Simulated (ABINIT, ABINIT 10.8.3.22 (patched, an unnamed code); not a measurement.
## LaAlH6 (R-3m): one start, several treatments of the self-energy

Wanted: the gap of LaAlH6 (R-3m) under several approximations, with cost.

Method: PBEsol and many-body steps on it, plane waves, in ABINIT 10.8.3.22 (patched build).

## Step 1: The starting structure

It takes space group R-3m (No. 166, trigonal). The conventional cell has a = 6.516 Å, b = 6.516 Å, c = 6.291 Å, α = 90.00°, β = 90.00°, γ = 120.00°. Nearest to La lie 12 H at 2.44 Å. Al has 6 H at 1.72 Å nearest. Nearest to H lie 1 Al at 1.72 Å and 5 H at 2.29 to 2.44 Å and 2 La at 2.44 Å. Farther neighbours are not listed.

Structure file:

```cif
data_structure
_symmetry_space_group_name_H-M 'P 1'
_symmetry_Int_Tables_number 1
_cell_length_a 4.3071
_cell_length_b 4.3071
_cell_length_c 4.3071
_cell_angle_alpha 98.302
_cell_angle_beta 98.302
_cell_angle_gamma 98.302
_cell_volume 77.11
loop_
_atom_site_label
_atom_site_type_symbol
_atom_site_fract_x
_atom_site_fract_y
_atom_site_fract_z
_atom_site_occupancy
La1 La 0.50000 0.50000 0.50000 1
Al2 Al 0.00000 0.00000 0.00000 1
H3 H 0.93995 0.29182 0.29182 1
H4 H 0.29182 0.93995 0.29182 1
H5 H 0.29182 0.29182 0.93995 1
H6 H 0.06005 0.70818 0.70818 1
H7 H 0.70818 0.06005 0.70818 1
H8 H 0.70818 0.70818 0.06005 1
```

The cell and positions are those that the Materials Project relaxed with its own functionals (PBE, PBE+U or r2SCAN), kept fixed. Spin-orbit coupling is left out unless a step names it.

## Step 2: Empty states on the mesh, 2×2×2 mesh, 147 bands

This step: ABINIT 10.8.3.22 (patched build); DFT, PBEsol, plane waves, norm-conserving pseudopotentials.

The sums over transitions need many empty states on a uniform mesh; this step solves for them.

Contents of run.abi:

```
acell 3*1.0 Angstrom
rprim 
  3.258000458606 1.881007441796 2.097130288200
  -3.258000458606 1.881007441796 2.097130288200
  -0.000000000000 -3.762014883593 2.097130288200
ntypat 3
znucl 57 13 1
natom 8
typat 1 2 3 3 3 3 3 3
xred 
  0.500000000000 0.500000000000 0.500000000000
  0.000000000000 0.000000000000 0.000000000000
  0.939950120000 0.291822870000 0.291822870000
  0.291822870000 0.939950120000 0.291822870000
  0.291822870000 0.291822870000 0.939950120000
  0.060049880000 0.708177130000 0.708177130000
  0.708177130000 0.060049880000 0.708177130000
  0.708177130000 0.708177130000 0.060049880000
pp_dirpath "pseudos"
pseudos "La.upf, Al.upf, H.upf"
ecut 50
ngkpt 2 2 2
nshiftk 1
shiftk 0 0 0
kptopt 1
chksymbreak 0
iscf -2
irdden 1
istwfk *1
nband 147
nbdbuf 12
tolwfr 1e-09
nstep 60
prtvol 0
indata_prefix "in"
outdata_prefix "out"
tmpdata_prefix "tmp"
```

Launch:

```console
> abinit run.abi > log
```

Numbers of over 12 decimals in the logs are rounded to 6 here.

Log:

```text
.Version 10.8.3.22 of ABINIT. v10.8.2 released Aug 2026.

 Symmetries : space group R-3 m (#166); Bravais hR (rhombohedral)
[... echo of the input left out ...]
== DATASET  1 ==================================================================
-   mpi_nproc: 1, omp_nthreads: -1 (-1 if OMP is not activated)

--- !DatasetInfo
iteration_state: {dtset: 1, }
dimensions: {natom: 8, nkpt: 4, mband: 147, nsppol: 1, nspinor: 1, nspden: 1, mpw: 8790, }
cutoff_energies: {ecut:  50.0, pawecutdg:  -1.0, }
[...]
2.60892    2.60920    2.60920    2.65735    2.66928    2.66928    2.67425    2.68030
   2.68030    2.68173    2.71964    2.71964    2.75364    2.81290    2.81290    2.82698
   2.86709    2.92048    2.92682
 prteigrs : prtvol=0 or 1, do not print more k-points.

== END DATASET(S) ==============================================================
================================================================================

 -outvars: echo values of variables after computation  --------
            nband         147
             nkpt           4
          spgroup         166
 [... the other variables as echoed above ...]

 Calculation completed.
```

Run time: 2.9 min. Hardware: 1 MPI rank of Arm Neoverse V1, shared host; peak memory 0.16 GiB.

This step gave:

* gap: 2.302 eV
* k of the valence top: 0.5, 0, 0
* k of the conduction bottom: 0, 0, 0
* least direct gap: 3.039 eV
* k points computed: 4
* lowest point of the top converged band, above the valence top: 68.1248 eV

On this mesh the gap is 2.302 eV.

The density comes from a self-consistent run that is not shown.

## Step 3: Screening, 2×2×2 mesh, 61 bands, screening to 114.3 eV

The RPA dielectric matrix is built and inverted for each q.

This step: RPA screening on PBEsol, plane waves, norm-conserving pseudopotentials.

run.abi: that of step 2 with these lines changed.

```diff
@@ -26,10 +26,11 @@
 chksymbreak 0
-iscf -2
-irdden 1
 istwfk *1
-nband 147
-nbdbuf 12
-tolwfr 1e-09
-nstep 60
-prtvol 0
+occopt 1
+irdwfk 1
+optdriver 3
+nband 61
+ecuteps 4.2
+inclvkb 2
+awtr 1
+symchi 1
 indata_prefix "in"
```

Launch:

```console
> abinit run.abi > log
```

Log:

```text
.Version 10.8.3.22 of ABINIT. v10.8.2 released Aug 2026.

 Symmetries : space group R-3 m (#166); Bravais hR (rhombohedral)
[... echo of the input left out ...]
== DATASET  1 ==================================================================
-   mpi_nproc: 1, omp_nthreads: -1 (-1 if OMP is not activated)

--- !DatasetInfo
iteration_state: {dtset: 1, }
dimensions: {natom: 8, nkpt: 4, mband: 61, nsppol: 1, nspinor: 1, nspden: 1, mpw: 8790, }
cutoff_energies: {ecut:  50.0, pawecutdg:  -1.0, }
electrons: {nelect:   2.00000000E+01, charge:   0.00000000E+00, occopt:   1.00000000E+00, tsmear:   1.00000000E-02, }

 SCREENING: Calculation of the susceptibility and dielectric matrices

 Based on a program developped by R.W. Godby, V. Olevano, G. Onida, and L. Reining.
 Incorporated in ABINIT by V. Olevano, G.-M. Rignanese, and M. Torrent.
.Using double precision arithmetic ; gwpc =  8

[... cell and pseudopotentials left out ...]
--------------------------------------------------------------------------------

 ==== K-mesh for the wavefunctions ====
 Number of points in the irreducible wedge :     4
[... list of points left out ...]
 Together with 12 symmetry operations and time-reversal symmetry
 yields     8 points in the full Brillouin Zone.

 ==== Q-mesh for the screening function ====
 Number of points in the irreducible wedge :     4
[... list of points left out ...]
 Together with 12 symmetry operations and time-reversal symmetry
 yields     8 points in the full Brillouin Zone.

 setmesh: FFT mesh size selected  =    36x   36x   36
          total number of points  =        46656

 vcoul_init : cutoff-mode = AUXILIARY_FUNCTION
 q-points for optical limit:   1
     1)      0.000010    0.000020    0.000030

- screening: taking advantage of time-reversal symmetry
- Maximum band index for partially occupied states nbvw = 10
- Remaining bands to be divided among processors   nbcw = 51
- Number of bands treated by each node ~51

 Number of electrons calculated from density =   20.0000; Expected =   20.0000
 average of density, n =  0.038434
 r_s =    1.8382
 omega_plasma =   18.9109 [eV]

 calculating chi0 at frequencies [eV] :
  1    0.000000E+00    0.000000E+00
  2    0.000000E+00    1.891094E+01

--------------------------------------------------------------------------------
  q-point number  1        q = ( 0.000000, 0.000000, 0.000000) [r.l.u.]
--------------------------------------------------------------------------------
[... chi0 elements left out ...]
 For q-point:  0.000010 0.000020 0.000030
  dielectric constant =   8.1047
  dielectric constant without local fields =   8.9929

  Average fulfillment of the sum rule on Im[epsilon] for q-point    1 :     65.07  [%]
[... wings left out ...]
  q-point number  2        q = ( 0.500000, 0.000000, 0.000000) [r.l.u.]
--------------------------------------------------------------------------------
[... chi0 elements left out ...]
  Average fulfillment of the sum rule on Im[epsilon] for q-point    2 :     77.48  [%]

 [... 2 further q-points ...]
```

It took 21 s on 1 MPI rank; peak memory 0.4 GiB.

Numbers from this step:

```yaml
eps_infinity_with_local_fields_on_this_mesh_along_the_program_s_q_direction: 8.105
the_same_without_local_fields: 8.993
plasma_frequency: 18.91 eV
plane_waves_in_the_screening_matrix: 213
```

Local fields lower ε∞ by 10 %. On a Γ-centred mesh this coarse the value itself is usually too large, while a short band sum pulls it down.

## Step 4: G0W0, Godby-Needs plasmon pole

The self-energy is evaluated for the states that the input lists, and the levels follow from it, in one-shot runs by the linearised quasiparticle equation.

This step: G0W0 on PBEsol, plane waves, norm-conserving pseudopotentials.

run.abi: that of step 3 with these lines changed.

```diff
@@ -29,8 +29,19 @@
 irdwfk 1
-optdriver 3
+optdriver 4
 nband 61
+gwcalctyp 0
+ecutsigx 50
+symsigma 1
+nkptgw 3
+kptgw 
+  0.5000000000 0.0000000000 0.0000000000
+  0.0000000000 0.0000000000 0.0000000000
+  0.5000000000 0.5000000000 0.0000000000
+bdgw 
+  9 12
+  8 12
+  9 12
 ecuteps 4.2
-inclvkb 2
-awtr 1
-symchi 1
+irdscr 1
+ppmodel 1
 indata_prefix "in"
```

Launch:

```console
> abinit run.abi > log
```

Log:

```text
.Version 10.8.3.22 of ABINIT. v10.8.2 released Aug 2026.

 Symmetries : space group R-3 m (#166); Bravais hR (rhombohedral)
[... echo of the input left out ...]
== DATASET  1 ==================================================================
-   mpi_nproc: 1, omp_nthreads: -1 (-1 if OMP is not activated)

--- !DatasetInfo
iteration_state: {dtset: 1, }
dimensions: {natom: 8, nkpt: 4, mband: 61, nsppol: 1, nspinor: 1, nspden: 1, mpw: 8790, }
cutoff_energies: {ecut:  50.0, pawecutdg:  -1.0, }
electrons: {nelect:   2.00000000E+01, charge:   0.00000000E+00, occopt:   1.00000000E+00, tsmear:   1.00000000E-02, }

 SIGMA: Calculation of the GW corrections

 Based on a program developped by R.W. Godby, V. Olevano, G. Onida, and L. Reining.
 Incorporated in ABINIT by V. Olevano, G.-M. Rignanese, and M. Torrent.
.Using double precision arithmetic ; gwpc =  8

[... cell and pseudopotentials left out ...]
--------------------------------------------------------------------------------

 ==== K-mesh for the wavefunctions ====
 Number of points in the irreducible wedge :     4
[... list of points left out ...]
 Together with 12 symmetry operations and time-reversal symmetry
 yields     8 points in the full Brillouin Zone.

 ==== Q-mesh for screening function ====
 Number of points in the irreducible wedge :     4
[... list of points left out ...]
 Together with 12 symmetry operations and time-reversal symmetry
 yields     8 points in the full Brillouin Zone.

 vcoul_init : cutoff-mode = AUXILIARY_FUNCTION
 q-points for optical limit:   1
     1)      0.000010    0.000020    0.000030
 setmesh: FFT mesh size selected  =    54x   54x   54
          total number of points  =       157464

 Number of electrons calculated from density =   20.0000; Expected =   20.0000
 average of density, n =  0.038434
 r_s =    1.8382
 omega_plasma =   18.9109 [eV]

 === KS Band Gaps ===
  >>>> For spin  1
   Minimum direct gap =   3.0388 [eV], located at k-point      :   0.5000  0.5000  0.0000
   Fundamental gap    =   2.3022 [eV], Top of valence bands at :   0.5000  0.0000  0.0000
                                       Bottom of conduction at :   0.0000  0.0000  0.0000
 SIGMA fundamental parameters:
 PLASMON POLE MODEL  1
 number of plane-waves for SigmaX                 8773
 number of plane-waves for SigmaC and W            213
 number of plane-waves for wavefunctions          8773
 number of bands                                    61
 number of independent spin polarizations            1
 number of spinorial components                      1
 number of k-points in IBZ                           4
 number of q-points in IBZ                           4
 number of symmetry operations                      12
 number of k-points in BZ                            8
 number of q-points in BZ                            8
 number of frequencies for dSigma/dE                 9
 frequency step for dSigma/dE [eV]                0.25
 number of omega for Sigma on real axis              0
 max omega for Sigma on real axis  [eV]           0.00
 zcut for avoiding poles [eV]                     0.10

 EPSILON^-1 parameters (SCR file):
 dimension of the eps^-1 matrix on file            213
 dimension of the eps^-1 matrix used               213
 number of plane-waves for wavefunctions          8773
 number of bands                                    61
 number of q-points in IBZ                           4
 number of frequencies                               2
 number of real frequencies                          1
 number of imag frequencies                          1

 matrix elements of self-energy operator (all in [eV])

 Perturbative Calculation

--- !SelfEnergy_ee
iteration_state: {dtset: 1, }
kpoint     : [   0.500,    0.000,    0.000, ]
spin       : 1
KS_gap     :    3.078
QP_gap     :    3.977
Delta_QP_KS:    0.899
data: !SigmaeeData |
     Band     E0 <VxcDFT>   SigX SigC(E0)      Z dSigC/dE  Sig(E)    E-E0       E
        9   3.401 -12.049 -14.573   2.377   0.779  -0.284 -12.163  -0.114   3.287
       10   3.747 -12.221 -14.608   2.293   0.780  -0.281 -12.294  -0.073   3.674
       11   6.825 -10.138  -5.192  -3.917   0.802  -0.246  -9.312   0.826   7.651
       12   6.965 -14.189  -3.458  -6.690   0.739  -0.353 -11.202   2.987   9.952

--- !SelfEnergy_ee
iteration_state: {dtset: 1, }
kpoint     : [   0.000,    0.000,    0.000, ]
spin       : 1
KS_gap     :    3.975
QP_gap     :    5.322
Delta_QP_KS:    1.347
data: !SigmaeeData |
     Band     E0 <VxcDFT>   SigX SigC(E0)      Z dSigC/dE  Sig(E)    E-E0       E
        8   1.966 -11.363 -14.785   2.881   0.771  -0.297 -11.780  -0.417   1.549
        9   1.966 -11.363 -14.785   2.881   0.771  -0.297 -11.780  -0.417   1.549
[...]
--- !SelfEnergy_ee
iteration_state: {dtset: 1, }
kpoint     : [   0.500,    0.500,    0.000, ]
spin       : 1
KS_gap     :    3.039
QP_gap     :    4.197
Delta_QP_KS:    1.158
data: !SigmaeeData |
     Band     E0 <VxcDFT>   SigX SigC(E0)      Z dSigC/dE  Sig(E)    E-E0       E
[...]
10   3.090 -11.471 -14.221   2.355   0.782  -0.279 -11.780  -0.309   2.781
       11   6.128 -10.055  -5.191  -3.811   0.806  -0.240  -9.206   0.849   6.977
       12   7.011 -14.961  -3.604  -6.951   0.731  -0.368 -11.739   3.222  10.233

== END DATASET(S) ==============================================================
================================================================================

 -outvars: echo values of variables after computation  --------
           etotal      0.0000000000E+00
            nband          61
             nkpt           4
          spgroup         166
 [... the other variables as echoed above ...]

 Calculation completed.
```

Run time: 15 s. Hardware: 1 MPI rank; peak memory 0.3 GiB.

This step gave:

| Quantity | Value |
| --- | --- |
| G0W0 gap on the points computed | 3.303 eV |
| starting gap on the mesh | 2.302 eV |
| k of the valence top | 0.5, 0, 0 |
| k of the conduction bottom | 0.5, 0.5, 0 |
| Z at the valence top | 0.78 |
| Z at the conduction bottom | 0.806 |
| least direct G0W0 gap on the computed points | 3.977 eV |

The gap on the mesh goes from 2.30 eV to 3.30 eV, a correction of +1.00 eV.

## Step 5: G0W0, Hybertsen-Louie plasmon pole

run.abi: that of step 4 with these lines changed.

```diff
@@ -45,3 +45,3 @@
 irdscr 1
-ppmodel 1
+ppmodel 2
 indata_prefix "in"
```

Launch:

```console
> abinit run.abi > log
```

Log:

```text
.Version 10.8.3.22 of ABINIT. v10.8.2 released Aug 2026.

 Symmetries : space group R-3 m (#166); Bravais hR (rhombohedral)
[... echo of the input left out ...]
== DATASET  1 ==================================================================
-   mpi_nproc: 1, omp_nthreads: -1 (-1 if OMP is not activated)

--- !DatasetInfo
iteration_state: {dtset: 1, }
dimensions: {natom: 8, nkpt: 4, mband: 61, nsppol: 1, nspinor: 1, nspden: 1, mpw: 8790, }
cutoff_energies: {ecut:  50.0, pawecutdg:  -1.0, }
electrons: {nelect:   2.00000000E+01, charge:   0.00000000E+00, occopt:   1.00000000E+00, tsmear:   1.00000000E-02, }

 SIGMA: Calculation of the GW corrections

 Based on a program developped by R.W. Godby, V. Olevano, G. Onida, and L. Reining.
 Incorporated in ABINIT by V. Olevano, G.-M. Rignanese, and M. Torrent.
.Using double precision arithmetic ; gwpc =  8

[... cell and pseudopotentials left out ...]
--------------------------------------------------------------------------------

 ==== K-mesh for the wavefunctions ====
 Number of points in the irreducible wedge :     4
[... list of points left out ...]
 Together with 12 symmetry operations and time-reversal symmetry
 yields     8 points in the full Brillouin Zone.

 ==== Q-mesh for screening function ====
 Number of points in the irreducible wedge :     4
[... list of points left out ...]
 Together with 12 symmetry operations and time-reversal symmetry
 yields     8 points in the full Brillouin Zone.

 vcoul_init : cutoff-mode = AUXILIARY_FUNCTION
 q-points for optical limit:   1
     1)      0.000010    0.000020    0.000030
 setmesh: FFT mesh size selected  =    54x   54x   54
          total number of points  =       157464

 Number of electrons calculated from density =   20.0000; Expected =   20.0000
[...]
number of plane-waves for wavefunctions          8773
 number of bands                                    61
 number of q-points in IBZ                           4
 number of frequencies                               2
 number of real frequencies                          1
 number of imag frequencies                          1

 matrix elements of self-energy operator (all in [eV])

 Perturbative Calculation

--- !SelfEnergy_ee
iteration_state: {dtset: 1, }
kpoint     : [   0.500,    0.000,    0.000, ]
spin       : 1
KS_gap     :    3.078
QP_gap     :    4.112
Delta_QP_KS:    1.034
data: !SigmaeeData |
     Band     E0 <VxcDFT>   SigX SigC(E0)      Z dSigC/dE  Sig(E)    E-E0       E
        9   3.401 -12.049 -14.573   2.175   0.809  -0.236 -12.331  -0.282   3.119
       10   3.747 -12.221 -14.608   2.112   0.811  -0.232 -12.444  -0.224   3.524
       11   6.825 -10.138  -5.192  -3.968   0.828  -0.207  -9.327   0.811   7.636
[...]
--- !SelfEnergy_ee
iteration_state: {dtset: 1, }
kpoint     : [   0.000,    0.000,    0.000, ]
spin       : 1
KS_gap     :    3.975
QP_gap     :    5.472
Delta_QP_KS:    1.497
data: !SigmaeeData |
     Band     E0 <VxcDFT>   SigX SigC(E0)      Z dSigC/dE  Sig(E)    E-E0       E
[...]
--- !SelfEnergy_ee
iteration_state: {dtset: 1, }
kpoint     : [   0.500,    0.500,    0.000, ]
spin       : 1
KS_gap     :    3.039
QP_gap     :    4.297
Delta_QP_KS:    1.258
data: !SigmaeeData |
     Band     E0 <VxcDFT>   SigX SigC(E0)      Z dSigC/dE  Sig(E)    E-E0       E
[...]
11   6.128 -10.055  -5.191  -3.892   0.830  -0.204  -9.248   0.807   6.935
       12   7.011 -14.961  -3.604  -7.233   0.780  -0.281 -11.743   3.217  10.228

== END DATASET(S) ==============================================================
================================================================================

 -outvars: echo values of variables after computation  --------
           etotal      0.0000000000E+00
            nband          61
             nkpt           4
          spgroup         166
 [... the other variables as echoed above ...]

 Calculation completed.
```

The job ended after 15 s (1 MPI rank; peak memory 0.3 GiB).

Numbers from this step:

| Item | Value |
| --- | --- |
| G0W0 gap on the points computed | 3.411 eV |
| starting gap on the mesh | 2.302 eV |
| k of the valence top | 0.5, 0, 0 |
| k of the conduction bottom | 0.5, 0.5, 0 |
| Z at the valence top | 0.811 |
| Z at the conduction bottom | 0.83 |
| least direct G0W0 gap on the computed points | 4.112 eV |

Against G0W0 in ABINIT (2×2×2 mesh, 61 bands, screening to 114.3 eV, Godby-Needs plasmon pole), the gap moves by +0.108 eV.

## Step 6: G0W0, von der Linden-Horsch plasmon pole

run.abi: that of step 5 with these lines changed.

```diff
@@ -45,3 +45,3 @@
 irdscr 1
-ppmodel 2
+ppmodel 3
 indata_prefix "in"
```

Launch:

```console
> abinit run.abi > log
```

Log:

```text
.Version 10.8.3.22 of ABINIT. v10.8.2 released Aug 2026.

 Symmetries : space group R-3 m (#166); Bravais hR (rhombohedral)
[... echo of the input left out ...]
== DATASET  1 ==================================================================
-   mpi_nproc: 1, omp_nthreads: -1 (-1 if OMP is not activated)

--- !DatasetInfo
iteration_state: {dtset: 1, }
dimensions: {natom: 8, nkpt: 4, mband: 61, nsppol: 1, nspinor: 1, nspden: 1, mpw: 8790, }
cutoff_energies: {ecut:  50.0, pawecutdg:  -1.0, }
[...]
Band     E0 <VxcDFT>   SigX SigC(E0)      Z dSigC/dE  Sig(E)    E-E0       E
[...]
11   6.128 -10.055  -5.191  -3.981   0.833  -0.200  -9.320   0.735   6.864
       12   7.011 -14.961  -3.604  -7.030   0.775  -0.291 -11.609   3.351  10.362

== END DATASET(S) ==============================================================
================================================================================

 -outvars: echo values of variables after computation  --------
           etotal      0.0000000000E+00
            nband          61
             nkpt           4
          spgroup         166
 [... the other variables as echoed above ...]

 Calculation completed.
```

Run time: 8.8 s. Hardware: 1 MPI rank; peak memory 0.29 GiB.

Numbers from this step:

* G0W0 gap on the points computed: 3.359 eV
* starting gap on the mesh: 2.302 eV
* k of the valence top: 0.5, 0, 0
* k of the conduction bottom: 0.5, 0.5, 0
* least direct G0W0 gap on the computed points: 4.049 eV

Against G0W0 in ABINIT (2×2×2 mesh, 61 bands, screening to 114.3 eV, Godby-Needs plasmon pole), the gap moves by +0.056 eV.

(Continued in part 2 of 2.)

[Paths, hosts, dates, memory and timing lines, banners, echoed tables and standing remarks are left out of the program output.]

[Logs are printed without paths, hosts, clocks, repeated set-up lines and the standing remarks that a program may print on its own settings, such as how far it seeks lower states.]

[Runs of the session that timed out or met a known fault of the program may be left out.]

[Hosts, paths, dates, database ids (printed as entryN), source tags and the programs' standing remarks are cut or masked in the printed files.]

[G0W0 gaps are taken among the corrected bands and points alone; a level outside them can change the order at an edge.]

[Where the unnamed code stands beside ABINIT at settings called matched, ABINIT's density can come from a denser mesh and the files from another edition; pairs whose starting gaps differed by over 0.03 eV were left out, so agreement reads better than it is.]
